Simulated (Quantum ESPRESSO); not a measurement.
# K2Se: band edges, effective masses and transport

Aim: where do the bands of K2Se have their extrema, how heavy are electrons and holes, and what Seebeck coefficient follows?

Program: Quantum ESPRESSO 7.5. Level of theory: DFT LDA, scalar-relativistic, plane waves, GBRV ultrasoft pseudopotentials. Results are calculated unless marked as measured.

**1. The structure**

Symmetry: Fm-3m, No. 225, cubic system. The conventional cell has a = 7.676 Å, b = 7.676 Å, c = 7.676 Å, α = 90.00°, β = 90.00°, γ = 90.00°. Nearest to K lie 4 Se at 3.32 Å. Nearest to Se lie 8 K at 3.32 Å. Farther neighbours and most contacts between anions are not listed.

**2. A first look on a coarse mesh**

A cheap first run: it tells metal from semiconductor and sets the mesh and the occupations of what follows.

probe.in

```
 &control
    calculation='scf',
    prefix='x',
    outdir='./tmp',
    pseudo_dir='./pseudo',
    tprnfor=.true.,
    tstress=.true.,
    verbosity='high',
 /
 &system
    ibrav=0,
    nat=3,
    ntyp=2,
    ecutwfc=40.0,
    ecutrho=240.0,
    occupations='smearing',
    smearing='gaussian',
    degauss=0.01,
 /
 &electrons
    conv_thr=1.0d-07,
    mixing_beta=0.7,
    electron_maxstep=100,
 /
ATOMIC_SPECIES
 K      39.0983  K.upf
 Se     78.9710  Se.upf
CELL_PARAMETERS angstrom
     0.000000000    3.838000000    3.838000000
     3.838000000    0.000000000    3.838000000
     3.838000000    3.838000000    0.000000000
ATOMIC_POSITIONS crystal
 K      0.250000000   0.250000000   0.250000000
 K      0.750000000   0.750000000   0.750000000
 Se     0.000000000   0.000000000   0.000000000
K_POINTS automatic
 4 4 4 0 0 0
```

Command:

```
> OMP_NUM_THREADS=1 mpirun -n 4 pw.x -nk 4 -in probe.in > probe.out
```

Log:

```text
Program PWSCF v.7.5

     This program is part of the open-source Quantum ESPRESSO suite
     for quantum simulation of materials; please cite
         "P. Giannozzi et al., J. Phys.:Condens. Matter 21 395502 (2009);
         "P. Giannozzi et al., J. Phys.:Condens. Matter 29 465901 (2017);
         "P. Giannozzi et al., J. Chem. Phys. 152 154105 (2020);
     in publications or presentations arising from this work. More details at

     Message from routine setup:
     using ibrav=0 with symmetry is DISCOURAGED, use correct ibrav instead

     G-vector sticks info
     --------------------
     sticks:   dense  smooth     PW     G-vecs:    dense   smooth      PW
     Sum        1735    1159    337                47831    26229    4015

     Using Slab Decomposition

     bravais-lattice index     =            0
     lattice parameter (alat)  =      10.2570  a.u.
     unit-cell volume          =     763.0298 (a.u.)^3
     number of atoms/cell      =            3
     number of atomic types    =            2
     number of electrons       =        24.00
     number of Kohn-Sham states=           16
     kinetic-energy cutoff     =      40.0000  Ry
     charge density cutoff     =     240.0000  Ry
     scf convergence threshold =      1.0E-07
     mixing beta               =       0.7000
     number of iterations used =            8  plain     mixing
     Exchange-correlation= SLA  PZ   NOGX NOGC
                           (   1   1   0   0   0   0   0)

     celldm(1)=  10.256964  celldm(2)=   0.000000  celldm(3)=   0.000000
     celldm(4)=   0.000000  celldm(5)=   0.000000  celldm(6)=   0.000000

     crystal axes: (cart. coord. in units of alat)
               a(1) = (   0.000000   0.707107   0.707107 )
               a(2) = (   0.707107   0.000000   0.707107 )
               a(3) = (   0.707107   0.707107   0.000000 )

     reciprocal axes: (cart. coord. in units 2 pi/alat)
               b(1) = ( -0.707107  0.707107  0.707107 )
               b(2) = (  0.707107 -0.707107  0.707107 )
               b(3) = (  0.707107  0.707107 -0.707107 )

     PseudoPot. # 1 for K  read from file:
     ./pseudo/K.upf
     Pseudo is Ultrasoft + core correction, Zval =  9.0
     Using radial grid of  841 points,  6 beta functions with:
                l(1) =   0
                l(2) =   0
                l(3) =   1
                l(4) =   1
                l(5) =   2
                l(6) =   2
     Q(r) pseudized with  6 coefficients,  rinner =    1.500   1.500   1.500
                                                       1.500   1.500

     PseudoPot. # 2 for Se read from file:
     ./pseudo/Se.upf
     Pseudo is Ultrasoft + core correction, Zval =  6.0
     Using radial grid of  877 points,  6 beta functions with:
                l(1) =   0
                l(2) =   0
                l(3) =   1
                l(4) =   1
                l(5) =   2
                l(6) =   2
     Q(r) pseudized with  8 coefficients,  rinner =    1.300   1.300   1.300
                                                       1.300   1.300

     atomic species   valence    mass     pseudopotential
     K                 9.00    39.09830     K ( 1.00)
     Se                6.00    78.97100     Se( 1.00)

     48 Sym. Ops., with inversion, found

                                    s                        frac. trans.

      isym =  1     identity

 cryst.   s( 1) = (     1          0          0      )
                  (     0          1          0      )
                  (     0          0          1      )

 cart.    s( 1) = (  1.0000000 -0.0000000  0.0000000 )
                  ( -0.0000000  1.0000000  0.0000000 )
                  ( -0.0000000  0.0000000  1.0000000 )

      isym =  2     180 deg rotation - cart. axis [0,0,1]

 cryst.   s( 2) = (     0          1         -1      )
                  (     1          0         -1      )
                  (     0          0         -1      )

 cart.    s( 2) = ( -1.0000000  0.0000000  0.0000000 )
                  (  0.0000000 -1.0000000  0.0000000 )
                  (  0.0000000 -0.0000000  1.0000000 )

      isym =  3     180 deg rotation - cart. axis [0,1,0]

 cryst.   s( 3) = (     0         -1          1      )
                  (     0         -1          0      )
                  (     1         -1          0      )

 cart.    s( 3) = ( -1.0000000 -0.0000000 -0.0000000 )
                  (  0.0000000  1.0000000 -0.0000000 )
                  (  0.0000000  0.0000000 -1.0000000 )

      isym =  4     180 deg rotation - cart. axis [1,0,0]

 cryst.   s( 4) = (    -1          0          0      )
                  (    -1          0          1      )
                  (    -1          1          0      )

 cart.    s( 4) = (  1.0000000  0.0000000 -0.0000000 )
                  ( -0.0000000 -1.0000000 -0.0000000 )
                  ( -0.0000000 -0.0000000 -1.0000000 )

      isym =  5     180 deg rotation - cart. axis [1,1,0]

 cryst.   s( 5) = (    -1          0          1      )
[...]
cart.    s( 5) = ( -0.0000000  1.0000000 -0.0000000 )
[...]
isym =  6     180 deg rotation - cart. axis [1,-1,0]

 cryst.   s( 6) = (     0         -1          0      )
[...]
cart.    s( 6) = (  0.0000000 -1.0000000 -0.0000000 )
[...]
isym =  7      90 deg rotation - cart. axis [0,0,-1]

 cryst.   s( 7) = (     0          1          0      )
[...]
cart.    s( 7) = (  0.0000000  1.0000000  0.0000000 )
[...]
isym =  8      90 deg rotation - cart. axis [0,0,1]

 cryst.   s( 8) = (     1          0         -1      )
[...]
cart.    s( 8) = ( -0.0000000 -1.0000000  0.0000000 )
[...]
isym =  9     180 deg rotation - cart. axis [1,0,1]

 cryst.   s( 9) = (    -1          1          0      )
[...]
cart.    s( 9) = (  0.0000000  0.0000000  1.0000000 )
[...]
isym = 10     180 deg rotation - cart. axis [-1,0,1]

 cryst.   s(10) = (     0          0         -1      )
[...]
cart.    s(10) = ( -0.0000000  0.0000000 -1.0000000 )
[...]
isym = 11      90 deg rotation - cart. axis [0,1,0]

 cryst.   s(11) = (     0          0          1      )
[...]
cart.    s(11) = ( -0.0000000 -0.0000000  1.0000000 )
[...]
isym = 12      90 deg rotation - cart. axis [0,-1,0]

 cryst.   s(12) = (     1         -1          0      )
[...]
------------------
     ethr =  5.19E-08,  avg # of iterations =  5.2

     End of self-consistent calculation

          k = 0.0000 0.0000 0.0000 (  3287 PWs)   bands (ev):

   -26.9537 -26.8952 -10.7221 -10.7221 -10.7221 -10.5325 -10.5325 -10.5325
    -8.0528   1.9000   1.9000   1.9000   3.9355   7.2007   7.2007   9.2033

     occupation numbers
     1.0000   1.0000   1.0000   1.0000   1.0000   1.0000   1.0000   1.0000
     1.0000   1.0000   1.0000   1.0000   0.0000   0.0000   0.0000   0.0000

          k = 0.1768 0.1768-0.1768 (  3275 PWs)   bands (ev):

   -26.9448 -26.9035 -10.7145 -10.6969 -10.6969 -10.6026 -10.5634 -10.5634
    -7.9617   1.5184   1.9536   1.9536   5.0416   7.2516   7.2519   8.0406

     occupation numbers
     1.0000   1.0000   1.0000   1.0000   1.0000   1.0000   1.0000   1.0000
     1.0000   1.0000   1.0000   1.0000   0.0000   0.0000   0.0000   0.0000

          k =-0.3536-0.3536 0.3536 (  3274 PWs)   bands (ev):

   -26.9238 -26.9238 -10.7267 -10.6472 -10.6377 -10.6377 -10.6289 -10.6289
    -7.8777   1.3417   2.0070   2.0070   6.3088   6.5526   7.4094   7.4096

     occupation numbers
     1.0000   1.0000   1.0000   1.0000   1.0000   1.0000   1.0000   1.0000
     1.0000   1.0000   1.0000   1.0000   0.0000   0.0000   0.0000   0.0000

          k = 0.3536 0.0000 0.0000 (  3263 PWs)   bands (ev):

   -26.9435 -26.9045 -10.7461 -10.7461 -10.7236 -10.6019 -10.5179 -10.5179
    -7.9363   1.4253   1.9740   1.9740   5.3201   6.6470   7.6262   7.8758

     occupation numbers
     1.0000   1.0000   1.0000   1.0000   1.0000   1.0000   1.0000   1.0000
     1.0000   1.0000   1.0000   1.0000   0.0000   0.0000   0.0000   0.0000

          k =-0.1768-0.5303 0.5303 (  3259 PWs)   bands (ev):

[...]
occupation numbers
[...]
k = 0.0000-0.3536 0.3536 (  3250 PWs)   bands (ev):

[...]
occupation numbers
[...]
k =-0.7071 0.0000 0.0000 (  3282 PWs)   bands (ev):

   -26.9332 -26.9138 -10.8983 -10.7703 -10.7703 -10.5038 -10.5038 -10.4786
    -7.8362   1.2348   2.0421   2.0421   5.2271   6.7789   8.3716   9.0673

     occupation numbers
     1.0000   1.0000   1.0000   1.0000   1.0000   1.0000   1.0000   1.0000
     1.0000   1.0000   1.0000   1.0000   0.0000   0.0000   0.0000   0.0000

          k =-0.7071 0.3536 0.0000 (  3248 PWs)   bands (ev):

   -26.9235 -26.9235 -10.8789 -10.7903 -10.6387 -10.6387 -10.4920 -10.4899
    -7.8347   1.6182   1.6182   2.0200   5.4722   7.3793   7.3795   8.1758

     occupation numbers
     1.0000   1.0000   1.0000   1.0000   1.0000   1.0000   1.0000   1.0000
     1.0000   1.0000   1.0000   1.0000   0.0000   0.0000   0.0000   0.0000

     the Fermi energy is     3.2742 ev

!    total energy              =    -157.35886017 Ry
     estimated scf accuracy    <       0.00000007 Ry
     smearing contrib. (-TS)   =      -0.00000000 Ry
     internal energy E=F+TS    =    -157.35886017 Ry

     The total energy is F=E-TS. E is the sum of the following terms:
     one-electron contribution =     -58.31189941 Ry
     hartree contribution      =      34.76395022 Ry
     xc contribution           =     -47.11591138 Ry
     ewald contribution        =     -86.69499960 Ry

     convergence has been achieved in   8 iterations

     Forces acting on atoms (cartesian axes, Ry/au):

     atom    1 type  1   force =    -0.00000000   -0.00000000    0.00000000
     atom    2 type  1   force =     0.00000000    0.00000000   -0.00000000
     atom    3 type  2   force =    -0.00000000   -0.00000000    0.00000000
     The non-local contrib.  to forces
     atom    1 type  1   force =     0.00000000   -0.00000000    0.00000000
     atom    2 type  1   force =     0.00000000   -0.00000000   -0.00000000
     atom    3 type  2   force =    -0.00000000   -0.00000000   -0.00000000
     The ionic contribution  to forces
     atom    1 type  1   force =    -0.00000000   -0.00000000   -0.00000000
     atom    2 type  1   force =     0.00000000   -0.00000000   -0.00000000
     atom    3 type  2   force =    -0.00000000   -0.00000000   -0.00000000
     The local contribution  to forces
     atom    1 type  1   force =     0.00000000    0.00000000    0.00000000
     atom    2 type  1   force =     0.00000000    0.00000000    0.00000000
     atom    3 type  2   force =     0.00000000    0.00000000    0.00000000
     The core correction contribution to forces
     atom    1 type  1   force =     0.00000000    0.00000000    0.00000000
     atom    2 type  1   force =    -0.00000000   -0.00000000   -0.00000000
     atom    3 type  2   force =     0.00000000    0.00000000    0.00000000
     The Hubbard contrib.    to forces
     atom    1 type  1   force =     0.00000000    0.00000000    0.00000000
     atom    2 type  1   force =     0.00000000    0.00000000    0.00000000
     atom    3 type  2   force =     0.00000000    0.00000000    0.00000000
     The SCF correction term to forces
     atom    1 type  1   force =    -0.00000000    0.00000000   -0.00000000
     atom    2 type  1   force =    -0.00000000    0.00000000    0.00000000
     atom    3 type  2   force =    -0.00000000   -0.00000000   -0.00000000

     Total force =     0.000000     Total SCF correction =     0.000000

     Computing stress (Cartesian axis) and pressure

          total   stress  (Ry/bohr**3)                   (kbar)     P=      -22.09
  -0.00015017  -0.00000000  -0.00000000          -22.09       -0.00       -0.00
  -0.00000000  -0.00015017  -0.00000000           -0.00      -22.09       -0.00
  -0.00000000  -0.00000000  -0.00015017           -0.00       -0.00      -22.09

     kinetic stress (kbar)   5505.58      0.00      0.00
                                0.00   5505.58      0.00
                                0.00      0.00   5505.58

     local   stress (kbar)  -4399.02      0.00      0.00
                                0.00  -4399.02      0.00
                                0.00      0.00  -4399.02

     nonloc. stress (kbar)   3692.40      0.00      0.00
                                0.00   3692.40     -0.00
                                0.00     -0.00   3692.40

     hartree stress (kbar)   2234.06      0.00      0.00
                                0.00   2234.06      0.00
                                0.00      0.00   2234.06

     exc-cor stress (kbar)   3512.11      0.00      0.00
                                0.00   3512.11      0.00
                                0.00      0.00   3512.11

     corecor stress (kbar)  -4995.89     -0.00      0.00
                               -0.00  -4995.89     -0.00
                                0.00     -0.00  -4995.89

     ewald   stress (kbar)  -5571.33      0.00      0.00
                                0.00  -5571.33      0.00
                                0.00      0.00  -5571.33

     hubbard stress (kbar)      0.00      0.00      0.00
                                0.00      0.00      0.00
                                0.00      0.00      0.00

     DFT-D   stress (kbar)      0.00      0.00      0.00
[...]
XDM     stress (kbar)      0.00      0.00      0.00
[...]
dft-nl  stress (kbar)      0.00      0.00      0.00
                                0.00      0.00      0.00
                                0.00      0.00      0.00

     TS-vdW  stress (kbar)      0.00      0.00      0.00
                                0.00      0.00      0.00
                                0.00      0.00      0.00

     MDB     stress (kbar)      0.00      0.00      0.00
                                0.00      0.00      0.00
                                0.00      0.00      0.00

     3D-RISM stress (kbar)      0.00      0.00      0.00
                                0.00      0.00      0.00
                                0.00      0.00      0.00

     Writing all to output data dir ./tmp/x.save/ :
     XML data file, charge density, pseudopotentials, collected wavefunctions

   JOB DONE.
```

Elapsed: 4.8 s, on 4 MPI ranks of Arm Neoverse V2, shared host; peak memory 0.11 GiB; 19 s of CPU time.

A gap read on the k-mesh alone can miss the band edges.

This step gave:

```yaml
free_energy: -2140.9764 eV
energy_per_atom: -713.6588 eV
volume_per_atom: 37.69 Å³
pressure: -2.209 GPa
gap_on_the_ground_state_mesh: 1.893 eV
```

The cell starts stretched (-2.2 GPa), and the mesh shows a gap of 1.89 eV.

[end of part 1 of 5]

[Launcher and loader lines and one remark on files are left out of these logs.]

[Logs are printed without paths, hosts, clocks, repeated set-up lines and the standing remarks that a program may print on its own settings, such as how far it seeks lower states.]

[Hosts, paths, dates, database ids (printed as entryN), source tags and the programs' standing remarks are cut or masked in the printed files.]
